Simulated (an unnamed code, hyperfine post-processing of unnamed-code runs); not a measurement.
# Na2S: muon and muonium states, part 2 of 2

Aim: the sites at which an implanted muon comes to rest in Na2S, and what a muon-spin experiment would see there. The muon is a hydrogen atom in the runs.

unnamed code; PBE.

So far, kubo toyabe width (1/us): step 2 (start at (0.008, 0.005, 0.471), cell charge +1) 0.144; step 4 (start at (0.125, 0.068, 0.182), cell charge +1) 0.143.

The database entry behind the starting cell differs from later determinations by our own check (about 0.15 % long), so it need not match the best structure at ambient conditions.

## Step 5: Start at (0.009, 0.005, 0.204), neutral cell

Level of this step: DFT, PBE, plane-wave PAW, PAW set soft_1, collinear spin, scalar-relativistic (unnamed code).

The electron is added to the relaxed positive state, to see whether it binds there.

input.yaml

```yaml
crystal:
  lattice:
    - [6.547, 0.0, 0.0]
    - [0.0, 6.547, 0.0]
    - [0.0, 0.0, 6.547]
  atoms:
    - { symbol: S, position: [0.0096007153, 0.0052109565, -0.0033464647] }
    - { symbol: S, position: [0.5099542843, 0.5053529193, -0.0040012176] }
    - { symbol: S, position: [0.5097011976, 0.0053382215, 0.4974171092] }
    - { symbol: S, position: [0.0099360592, 0.5052494911, 0.4974169464] }
    - { symbol: Na, position: [0.7502422002, 0.7453855877, 0.7424745874] }
    - { symbol: Na, position: [0.2704649036, 0.2655190034, 0.7417326899] }
    - { symbol: Na, position: [0.2740223831, 0.7399603674, 0.2552195667] }
    - { symbol: Na, position: [0.7436111485, 0.2702626741, 0.255966214] }
    - { symbol: Na, position: [0.273671676, 0.2695559399, 0.2545760807] }
    - { symbol: Na, position: [0.7436438572, 0.739672962, 0.2563554846] }
    - { symbol: Na, position: [0.7502512317, 0.2657350608, 0.7422405332] }
    - { symbol: Na, position: [0.2705968265, 0.7455021699, 0.7419479365] }
    - { symbol: H, position: [0.0092935168, 0.0050946463, 0.2041405337], spin: 0.8 }
magnetization:
  spin_polarized: true
kpoints:
  mp_grid: { grid: [2, 2, 2] }
scf:
  lower_state_search: "off"
  occupations: { method: fermi_dirac, width: 0.02 }
hamiltonian:
  xc: pbe
  pseudopotentials: { kind: paw, paw: { folder: soft_1 } }
output:
  forces: true
# [... lines on directions and stored grids left out ...]
relax:
  f_tol: 0.03
  max_steps: 35
```

Started as:

```console
$ dft run input.yaml --threads 4 --pin off --max-ram 8192MiB --backend cpu --events-out ev --progress --plain --runs-dir out
```

Numbers of over 12 decimals in the logs are rounded to 6 here.

Output:

```text
[...]
Crystal: 13 atoms, lattice volume = 280.625 Å³
Basis set: ecut = 420 eV, 5449 PW (Γ), exchange–correlation on 90×90×90 points (8 copies of the dense FFT grid, shifted against one another)
Bands: 62, of which v1, the nominal top of the filled ones, is band 49 counted from 1 (48 counted from 0)
Symmetry: 1 space group operations
[...]
k-points: 8
[...]
Starting moments: Σ|m| = 0.8 μB on 1 of 13 sites
[...]
SCF iter   1: F=—  HF=-15527.423024 eV  |F-HF|=—  |Δ(HF+E_count)|=         —  Δρ=2.23e-2 (↑2.19e-2 ↓2.23e-2)  dr2=4.94e0  dr2_m=1.98e-1  M=0.062 μB ∫|m|=0.242 μB  β_m=0.30  ethr=3.10e-3  ⟨swp⟩=7.9  Hψ=4735  notcnv=0  defer=1
[...]
spin=Collinear: Kerker preconditioning applied to the charge; magnetization (m = ρ↑ − ρ↓) channel mixes plain (no charge-response kernel on spin).
[...]
max |Σ_I F_I| component: 4.87e-5 eV/Å
--- Band table (eV; the first three rows and the last of 16) ---
[...]
--- Relaxed structure (5 steps of the walk, 5 accepted, 0 SCFs on fresh bases) ---
  F+E_penalty+E_count = -15526.46280069 eV   max|allowed force component| = 6.211e-3 eV/Å
  atoms:
    - { symbol: S, position: [0.00963673, 0.00522714, -0.00586616] }
    - { symbol: S, position: [0.509629, 0.505224, -0.00531801] }
    - { symbol: S, position: [0.509610, 0.00521899, 0.495843] }
    - { symbol: S, position: [0.00961608, 0.505217, 0.495843] }
    - { symbol: Na, position: [0.756879, 0.752462, 0.738389] }
    - { symbol: Na, position: [0.262440, 0.258025, 0.738332] }
    - { symbol: Na, position: [0.266662, 0.748119, 0.254982] }
    - { symbol: Na, position: [0.752495, 0.262288, 0.255005] }
    - { symbol: Na, position: [0.266656, 0.262281, 0.254960] }
    - { symbol: Na, position: [0.752501, 0.748127, 0.255018] }
    - { symbol: Na, position: [0.756871, 0.258009, 0.738377] }
    - { symbol: Na, position: [0.262436, 0.752445, 0.738354] }
    - { symbol: H, position: [0.00955896, 0.00519663, 0.228221] }
[key lines of the parts left out:]
SCF converged after 5 iterations
Magnetization: -0.0000 μB (48.5000 up, 48.5000 down)
Free energy (F): -15526.462801 eV
Fermi energy:    5.037566 eV
```

Wall time 23 s (4 threads of Arm Neoverse V2, shared host); peak memory 0.75 GiB; 89 s of CPU time.

The steps of the relaxation:

| step | energy less that of the first step (eV) | largest force component (eV/Å) |
| --- | --- | --- |
| 1 | 0.0000 | 1.6669 |
| 2 | -0.1482 | 1.3303 |
| 3 | -0.2205 | 0.2235 |
| 4 | -0.2247 | 0.0404 |
| 5 | -0.2248 | 0.0062 |

The atoms that moved most (Å):

| atom | dx | dy | dz | length |
| --- | --- | --- | --- | --- |
| H13 | 0.002 | 0.001 | 0.158 | 0.158 |
| Na10 | 0.058 | 0.055 | -0.009 | 0.081 |
| Na8 | 0.058 | -0.052 | -0.006 | 0.078 |
| Na6 | -0.053 | -0.049 | -0.022 | 0.075 |
| Na12 | -0.053 | 0.045 | -0.024 | 0.074 |
| Na7 | -0.048 | 0.053 | -0.002 | 0.072 |
| Na11 | 0.043 | -0.051 | -0.025 | 0.071 |
| Na5 | 0.043 | 0.046 | -0.027 | 0.069 |

The relaxed structure:

```cif
data_structure
_symmetry_space_group_name_H-M 'P 1'
_symmetry_Int_Tables_number 1
_cell_length_a 6.5470
_cell_length_b 6.5470
_cell_length_c 6.5470
_cell_angle_alpha 90.000
_cell_angle_beta 90.000
_cell_angle_gamma 90.000
_cell_volume 280.63
loop_
_atom_site_label
_atom_site_type_symbol
_atom_site_fract_x
_atom_site_fract_y
_atom_site_fract_z
_atom_site_occupancy
S1 S 0.00964 0.00523 0.99413 1
S2 S 0.50963 0.50522 0.99468 1
S3 S 0.50961 0.00522 0.49584 1
S4 S 0.00962 0.50522 0.49584 1
Na5 Na 0.75688 0.75246 0.73839 1
Na6 Na 0.26244 0.25802 0.73833 1
Na7 Na 0.26666 0.74812 0.25498 1
Na8 Na 0.75249 0.26229 0.25501 1
Na9 Na 0.26666 0.26228 0.25496 1
Na10 Na 0.75250 0.74813 0.25502 1
Na11 Na 0.75687 0.25801 0.73838 1
Na12 Na 0.26244 0.75245 0.73835 1
H13 H 0.00956 0.00520 0.22822 1
```

Nearest to the muon at the end: S 1.53 Å, Na 2.39 Å, Na 2.39 Å, Na 2.39 Å, Na 2.39 Å, S 3.71 Å. The cell's moment is 0.00 μB: the start moment was lost and the run ended unpolarised, so it gives no muonium coupling; whether a polarised solution lies lower at this site wasn't tested.

## Step 6: The sites together

| start | cell charge | energy above the lowest of this charge (eV) | nearest atoms (Å) | A_iso (MHz) | Δ (μs⁻¹) |
| --- | --- | --- | --- | --- | --- |
| 1 | +1 | 0.00 | S 1.36, Na 2.48 | - | 0.144 |
| 1 | 0 | 0.00 | Na 2.66, Na 2.69 | - | - |
| 2 | +1 | 0.00 | S 1.36, Na 2.47 | - | 0.143 |
| 2 | 0 | 0.02 | S 1.53, Na 2.39 | - | - |

## Step 7: Summary of results

| Quantity | Value |
| --- | --- |
| lowest site found, positive muon | S 1.36, Na 2.48 Å; Δ 0.144 μs⁻¹ |
| lowest site found, neutral cell | Na 2.66, Na 2.69 Å; no coupling read |

What this shows: The positive muon binds to one S at 1.36 Å. In zero field the polarisation of the positive muon would relax on a scale of 1/Δ = 7.0 μs. Two starts end with the same nearest neighbours, probably on sites alike in the crystal; the cell's shape and the force tolerance can still part their energies a little. Only a few starting points were tried, so a lower site may exist. The muon is held at rest: its zero-point motion, several tenths of an eV, can reorder sites and changes contact couplings. A charged cell sits in a uniform background, and the muon's images lie only 6.5 Å apart, which can shift site energies by tenths of an eV. Semilocal functionals tend to spread the electron of a neutral centre too far.

[Logs are printed without paths, hosts, clocks, repeated set-up lines and the standing remarks that a program may print on its own settings, such as how far it seeks lower states.]

[Hosts, paths, dates, database ids (printed as entryN), source tags and the programs' standing remarks are cut or masked in the printed files.]
